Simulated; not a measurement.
# Pa: parallel and opposed starts

Aim: find out whether Pa carries moments, and which collinear order costs least.

Program: an electronic-structure code. Level of theory: LDA with U = 2 eV on Pa f; plane-wave spin-polarised DFT, collinear, default PAW files, self-consistent single point. Results are calculated unless marked as measured.

Report form: the programs' logs are mostly left out.

### 1. Starting point

It takes space group I4/mmm (No. 139, tetragonal). Conventional cell: a = 3.925 Å, b = 3.925 Å, c = 3.238 Å, α = 90.00°, β = 90.00°, γ = 90.00°. Nearest to Pa lie 10 Pa at 3.21 to 3.24 Å.

### 2. Start 1: ferro +

A self-consistent run from these starting moments shows which magnetic state they lead to.

All moments start parallel, the simplest order.

Input file input.yaml:

```yaml
crystal:
  lattice:
    - [-1.9625, 1.9625, 1.619]
    - [1.9625, -1.9625, 1.619]
    - [1.9625, 1.9625, -1.619]
  atoms:
    - { symbol: Pa, position: [0.0, 0.0, 0.0], spin: 1.0 }
magnetization:
  spin_polarized: true
kpoints:
  mp_grid: { grid: [14, 14, 14] }
hamiltonian:
  xc: lda
  hubbard:
    sites: [{ species: Pa, l: f, u_eff: 2.0 }]
    projectors: ortho-atomic
scf:
  occupations: { method: fermi_dirac, width: 0.1 }
checkpoint:
  write: ground.run
  compress: false
  write_wavefunctions: false
  write_every: 100000
```

On the command line:

```bash
> dft run input.yaml --threads 4 --pin off --max-ram 8192MiB --backend cpu --events-out ev --progress --plain --runs-dir out
```

The job ended after 5.3 s (4 threads of Intel Xeon 6975P-C (Granite Rapids), shared host; peak memory 0.55 GiB).

The site moment vanishes on all atoms.

The run ends non-magnetic by the rule used here (no moment over 0.15 μB; the largest is 0.000).

### 3. Start 2: antiferro q=(1/2,1/2,1/2) +−

Wavevectors q are in fractions of the reciprocal vectors of the first cell as typed.

Opposed moments come next; the k mesh has the same density, so that energies compare.

This order needs a doubled cell of 2 atoms.

input.yaml, the sections that differ from step 2:

```yaml
crystal:
  lattice:
    - [-3.925, 3.925, 3.238]
    - [0.0, 0.0, 3.238]
    - [0.0, 3.925, 0.0]
  atoms:
    - { symbol: Pa, position: [0.0, 0.0, 0.0], spin: 1.0 }
    - { symbol: Pa, position: [0.5, 0.0, 0.0], spin: -1.0 }
kpoints:
  mp_grid: { grid: [7, 14, 14] }
# magnetization, hamiltonian, scf, checkpoint: as in step 2
```

The job ended after 9.6 s (4 threads; peak memory 0.79 GiB; 35 s of CPU time).

The site moment vanishes on all atoms.

The run ends non-magnetic by the rule used here (no moment over 0.15 μB; the largest is 0.000).

### 4. Run 3 (antiferro q=(0,0,1/2) +−)

The cell is doubled to 2 atoms to hold this order.

This run holds the same structure in another cell (a 6.426 → 3.213 Å, b 3.238 → 3.213 Å, c 3.925 → 6.426 Å, α 90.0 → 104.7°, β 52.4 → 104.7°, γ 59.7 → 119.5°).

input.yaml, the sections that differ from step 3:

```yaml
crystal:
  lattice:
    - [-1.9625, 1.9625, 1.619]
    - [1.9625, -1.9625, 1.619]
    - [3.925, 3.925, -3.238]
  atoms:
    - { symbol: Pa, position: [0.0, 0.0, 0.0], spin: 1.0 }
    - { symbol: Pa, position: [0.0, 0.0, 0.5], spin: -1.0 }
kpoints:
  mp_grid: { grid: [14, 14, 7] }
# magnetization, hamiltonian, scf, checkpoint: as in step 3
```

Wall time 13 s (4 threads); peak memory 0.99 GiB; 48 s of CPU time.

The site moment vanishes on all atoms.

The run ends non-magnetic by the rule used here (no moment over 0.15 μB; the largest is 0.000).

### 5. Run 4 (antiferro q=(0,1/2,0) +−)

The cell is doubled to 2 atoms to hold this order.

This run holds the same structure in another cell (b 3.213 → 6.426 Å, c 6.426 → 3.213 Å).

input.yaml, the sections that differ from step 4:

```yaml
crystal:
  lattice:
    - [-1.9625, 1.9625, 1.619]
    - [3.925, -3.925, 3.238]
    - [1.9625, 1.9625, -1.619]
  atoms:
    - { symbol: Pa, position: [0.0, 0.0, 0.0], spin: 1.0 }
    - { symbol: Pa, position: [0.0, 0.5, 0.0], spin: -1.0 }
kpoints:
  mp_grid: { grid: [14, 7, 14] }
# magnetization, hamiltonian, scf, checkpoint: as in step 4
```

The job ended after 22 s (4 threads; peak memory 1.3 GiB).

The run ends non-magnetic by the rule used here (no moment over 0.15 μB; the largest is 0.000).

### 6. Outcome

```json
{
  "lowest state found": "non-magnetic",
  "starts that kept a moment": "0 of 4"
}
```

**Reading.** None of the 4 starts keeps a moment, so these runs find no magnetism at this level; orders in larger cells may still exist. The runs' energies spread over under 0.001 meV an atom.

What this leaves open: Only free energies at a smearing of 0.1 eV are compared; with states at the Fermi level the differences shift at zero width. Only the starts of this study were tried, which is no proof of the ground state: further patterns and wavevectors are not in the ranking. The cell is a database entry; whether it is the phase that this substance takes at low temperature was not checked, so the results belong to this structure alone.

[Logs and program files are shortened in this print: banners, set-up blocks, solver, clock and traceback lines can be left out without a mark of their own.]

[Logs are printed without paths, hosts, clocks, repeated set-up lines and the standing remarks that a program may print on its own settings, such as how far it seeks lower states.]

[Hosts, paths, dates, database ids (printed as entryN), source tags and the programs' standing remarks are cut or masked in the printed files.]

[Where a cell is said to come from a database of computed structures, the database is the Materials Project.]
